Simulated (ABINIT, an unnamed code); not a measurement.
# A GW run on AlN (F-43m) in ABINIT, with inputs changed, part 2 of 2

Aim: change inputs of a GW run on AlN (F-43m) and see what moves.

ABINIT 10.8.3.22 (patched build); PBE and many-body steps on it, plane waves. Known limits of the many-body steps: not at the basis limit.

So far. Step 2 (Screening, 6×6×6 mesh, 29 bands, screening to 141.5 eV): Local fields lower ε∞ by 9 %. Step 3 (Base): The gap on the mesh goes from 3.32 eV to 4.27 eV, a correction of +0.95 eV.

### 4. Smaller part of the screening matrix

Level of this step: G0W0 on PBE, plane waves, norm-conserving pseudopotentials (ABINIT).

File run.abi:

```
acell 3*1.0 Angstrom
rprim 
  -0.000000000000 2.183993559600 2.183993559600
  2.183993559600 -0.000000000000 2.183993559600
  2.183993559600 2.183993559600 -0.000000000000
ntypat 2
znucl 13 7
natom 2
typat 1 2
xred 
  0.000000000000 0.000000000000 0.000000000000
  0.750000000000 0.750000000000 0.750000000000
pp_dirpath "pseudos"
pseudos "Al.upf, N.upf"
ecut 36
ngkpt 6 6 6
nshiftk 1
shiftk 0 0 0
kptopt 1
chksymbreak 0
istwfk *1
occopt 1
irdwfk 1
optdriver 4
nband 29
gwcalctyp 0
ecutsigx 36
symsigma 1
nkptgw 2
kptgw 
  0.0000000000 0.0000000000 0.0000000000
  0.5000000000 0.5000000000 0.0000000000
bdgw 
  2 8
  3 6
ecuteps 1.3
irdscr 1
ppmodel 1
indata_prefix "in"
outdata_prefix "out"
tmpdata_prefix "tmp"
```

Run with:

```console
$ abinit run.abi > log
```

Log:

```text
.Version 10.8.3.22 of ABINIT. v10.8.2 released Aug 2026.

 Symmetries : space group F-4 3 m (#216); Bravais cF (face-center cubic)
[... echo of the input left out ...]
== DATASET  1 ==================================================================
-   mpi_nproc: 1, omp_nthreads: -1 (-1 if OMP is not activated)

--- !DatasetInfo
iteration_state: {dtset: 1, }
dimensions: {natom: 2, nkpt: 16, mband: 29, nsppol: 1, nspinor: 1, nspden: 1, mpw: 1464, }
cutoff_energies: {ecut:  36.0, pawecutdg:  -1.0, }
electrons: {nelect:   8.00000000E+00, charge:   0.00000000E+00, occopt:   1.00000000E+00, tsmear:   1.00000000E-02, }

 SIGMA: Calculation of the GW corrections

 Based on a program developped by R.W. Godby, V. Olevano, G. Onida, and L. Reining.
 Incorporated in ABINIT by V. Olevano, G.-M. Rignanese, and M. Torrent.
.Using double precision arithmetic ; gwpc =  8

[... cell and pseudopotentials left out ...]
--------------------------------------------------------------------------------

 ==== K-mesh for the wavefunctions ====
 Number of points in the irreducible wedge :    16
[... list of points left out ...]
 Together with 24 symmetry operations and time-reversal symmetry
 yields   216 points in the full Brillouin Zone.

 ==== Q-mesh for screening function ====
 Number of points in the irreducible wedge :    16
[... list of points left out ...]
 Together with 24 symmetry operations and time-reversal symmetry
 yields   216 points in the full Brillouin Zone.

 vcoul_init : cutoff-mode = AUXILIARY_FUNCTION
 q-points for optical limit:   1
     1)      0.000010    0.000020    0.000030
 setmesh: FFT mesh size selected  =    32x   32x   32
          total number of points  =        32768

 Number of electrons calculated from density =    8.0000; Expected =    8.0000
[...]
number of omega for Sigma on real axis              0
 max omega for Sigma on real axis  [eV]           0.00
 zcut for avoiding poles [eV]                     0.10

 EPSILON^-1 parameters (SCR file):
 dimension of the eps^-1 matrix on file             65
 dimension of the eps^-1 matrix used                15
 number of plane-waves for wavefunctions          1459
 number of bands                                    29
 number of q-points in IBZ                          16
 number of frequencies                               2
 number of real frequencies                          1
 number of imag frequencies                          1

 matrix elements of self-energy operator (all in [eV])

 Perturbative Calculation

--- !SelfEnergy_ee
iteration_state: {dtset: 1, }
kpoint     : [   0.000,    0.000,    0.000, ]
spin       : 1
KS_gap     :    4.192
QP_gap     :    5.264
Delta_QP_KS:    1.072
data: !SigmaeeData |
     Band     E0 <VxcDFT>   SigX SigC(E0)      Z dSigC/dE  Sig(E)    E-E0       E
        2   5.159 -16.959 -20.996   3.526   0.810  -0.235 -17.373  -0.413   4.745
        3   5.159 -16.959 -20.996   3.526   0.810  -0.235 -17.373  -0.413   4.745
        4   5.159 -16.959 -20.996   3.526   0.810  -0.235 -17.373  -0.413   4.745
[...]
--- !SelfEnergy_ee
iteration_state: {dtset: 1, }
kpoint     : [   0.500,    0.500,    0.000, ]
spin       : 1
KS_gap     :    5.100
QP_gap     :    6.431
Delta_QP_KS:    1.330
data: !SigmaeeData |
     Band     E0 <VxcDFT>   SigX SigC(E0)      Z dSigC/dE  Sig(E)    E-E0       E
[...]
5   8.483  -9.206  -5.016  -3.572   0.840  -0.191  -8.687   0.518   9.002
        6  13.810  -9.461  -4.383  -4.024   0.842  -0.187  -8.573   0.887  14.698

== END DATASET(S) ==============================================================
================================================================================

 -outvars: echo values of variables after computation  --------
           etotal      0.0000000000E+00
            nband          29
             nkpt          16
          spgroup         216
 [... the other variables as echoed above ...]

 Calculation completed.
```

This step gave:

| Item | Value |
| --- | --- |
| G0W0 gap on the points computed | 4.257 eV |
| starting gap on the mesh | 3.325 eV |
| k of the valence top | 0, 0, 0 |
| k of the conduction bottom | 0.5, 0.5, 0 |
| Z at the valence top | 0.81 |
| Z at the conduction bottom | 0.84 |
| least direct G0W0 gap on the computed points | 5.265 eV |

### 5. More bands than the file holds

Changes to run.abi since step 4:

```diff
@@ -24,3 +24,3 @@
 optdriver 4
-nband 29
+nband 198
 gwcalctyp 0
@@ -35,3 +35,3 @@
   3 6
-ecuteps 1.3
+ecuteps 5.2
 irdscr 1
```

Run with:

```console
$ abinit run.abi > log
```

Log:

```text
.Version 10.8.3.22 of ABINIT. v10.8.2 released Aug 2026.

 Symmetries : space group F-4 3 m (#216); Bravais cF (face-center cubic)
================================================================================
 Values of the parameters that define the memory need of the present run
     intxc =       0    ionmov =       0      iscf =       7    lmnmax =       6
     lnmax =       6     mgfft =      32  mpssoang =       3    mqgrid =    3001
     natom =       2  nloc_mem =       1    nspden =       1   nspinor =       1
    nsppol =       1      nsym =      24    n1xccc =    2501    ntypat =       2
    occopt =       1   xclevel =       2
-    mband =         198        mffmem =           1         mkmem =          16
       mpw =        1464          nfft =       32768          nkpt =          16
================================================================================
  Rough estimation (10% accuracy) of disk space for files :
================================================================================

--------------------------------------------------------------------------------
------------- Echo of variables that govern the present computation ------------
--------------------------------------------------------------------------------
 -outvars: echo values of preprocessed input variables --------
            acell      1.8897261259E+00  1.8897261259E+00  1.8897261259E+00 Bohr

             bdgw           2       8       3       6
      chksymbreak           0
             ecut      3.60000000E+01 Hartree
          ecuteps      5.20000000E+00 Hartree
         ecutsigx      3.60000000E+01 Hartree
          ecutwfn      3.60000000E+01 Hartree
-          fftalg         112
           irdscr           1
           irdwfk           1

[...]
cutoff_energies: {ecut:  36.0, pawecutdg:  -1.0, }
electrons: {nelect:   8.00000000E+00, charge:   0.00000000E+00, occopt:   1.00000000E+00, tsmear:   1.00000000E-02, }

 SIGMA: Calculation of the GW corrections

 Based on a program developped by R.W. Godby, V. Olevano, G. Onida, and L. Reining.
 Incorporated in ABINIT by V. Olevano, G.-M. Rignanese, and M. Torrent.
.Using double precision arithmetic ; gwpc =  8

 Real(R)+Recip(G) space primitive vectors, cartesian coordinates (Bohr,Bohr^-1):
 R(1)=  0.0000000  4.1271497  4.1271497  G(1)= -0.1211490  0.1211490  0.1211490
 R(2)=  4.1271497  0.0000000  4.1271497  G(2)=  0.1211490 -0.1211490  0.1211490
 R(3)=  4.1271497  4.1271497  0.0000000  G(3)=  0.1211490  0.1211490 -0.1211490
 Unit cell volume ucvol=  1.4059849E+02 bohr^3
 Angles (23,13,12)=  6.00000000E+01  6.00000000E+01  6.00000000E+01 degrees

--- Pseudopotential description ------------------------------------------------
- Al Generated using ONCVPSP code by D. R. Hamann
- 13.00000   3.00000  171031                  znucl, zion, pspdat
12 -101130 2 -1 1876                          pspcod,pspxc,lmax,lloc,mmax
     nproj     2     2     2
  pspatm : epsatm=    4.08140545
         --- l  ekb(1:nproj) -->
[...]
pspatm: atomic psp has been read  and splines computed

- N Generated using ONCVPSP code by D. R. Hamann
-  7.00000   5.00000  171031                  znucl, zion, pspdat
12 -101130 1 -1 1058                          pspcod,pspxc,lmax,lloc,mmax
     nproj     2     2     0
  pspatm : epsatm=    5.20977870
         --- l  ekb(1:nproj) -->
             0    7.494509    0.636305
             1   -4.293905   -1.006988
 pspatm: atomic psp has been read  and splines computed

   7.43294732E+01                                ecore*ucvol(ha*bohr**3)
--------------------------------------------------------------------------------

--- !ERROR
message: |
    Number of bands stored WFK file is less than required.
    WFK mband: 72, self-energy nband: 198

--- from the log ---
Number of bands stored WFK file is less than required.
    WFK mband: 72, self-energy nband: 198
```

The run stopped with an error.

The program's words: Number of bands stored WFK file is less than required. WFK mband: 72, self-energy nband: 198

The fault put into this input: more bands than the file holds.

### 6. Side by side

```
                                 run   mesh  bands  screening cutoff (eV)  DFT gap (eV)  gap on the mesh (eV)  direct (eV)  ε∞ used
                                base  6×6×6     29                  141.5         3.325                 4.275        5.441     4.37
smaller part of the screening matrix  6×6×6     29                   35.4         3.325                 4.257        5.265     4.37
```

### 7. What came out

| Property | Result |
| --- | --- |
| base | 4.275 eV |
| smaller part of the screening matrix | 4.257 eV |
| known limits | not at the basis limit |

**Reading.** Smaller part of the screening matrix: −0.018 eV against base (keys changed: ecuteps). Bands and cutoff are finite, so the gap is not at the basis limit. The miss can reach some tenths of an eV and take either sign; the mesh is an error of its own. In the G0W0 runs levels were corrected at 2 k points alone, so a gap called «on the mesh» is the least over those, and an edge elsewhere would be missed.

[Paths, hosts, dates, memory and timing lines, banners, echoed tables and standing remarks are left out of the program output.]

[Logs are printed without paths, hosts, clocks, repeated set-up lines and the standing remarks that a program may print on its own settings, such as how far it seeks lower states.]

[Runs of the session that timed out or met a known fault of the program may be left out.]

[Hosts, paths, dates, database ids (printed as entryN), source tags and the programs' standing remarks are cut or masked in the printed files.]

[G0W0 gaps are taken among the corrected bands and points alone; a level outside them can change the order at an edge.]

[Where the unnamed code stands beside ABINIT at settings called matched, ABINIT's density can come from a denser mesh and the files from another edition; pairs whose starting gaps differed by over 0.03 eV were left out, so agreement reads better than it is.]
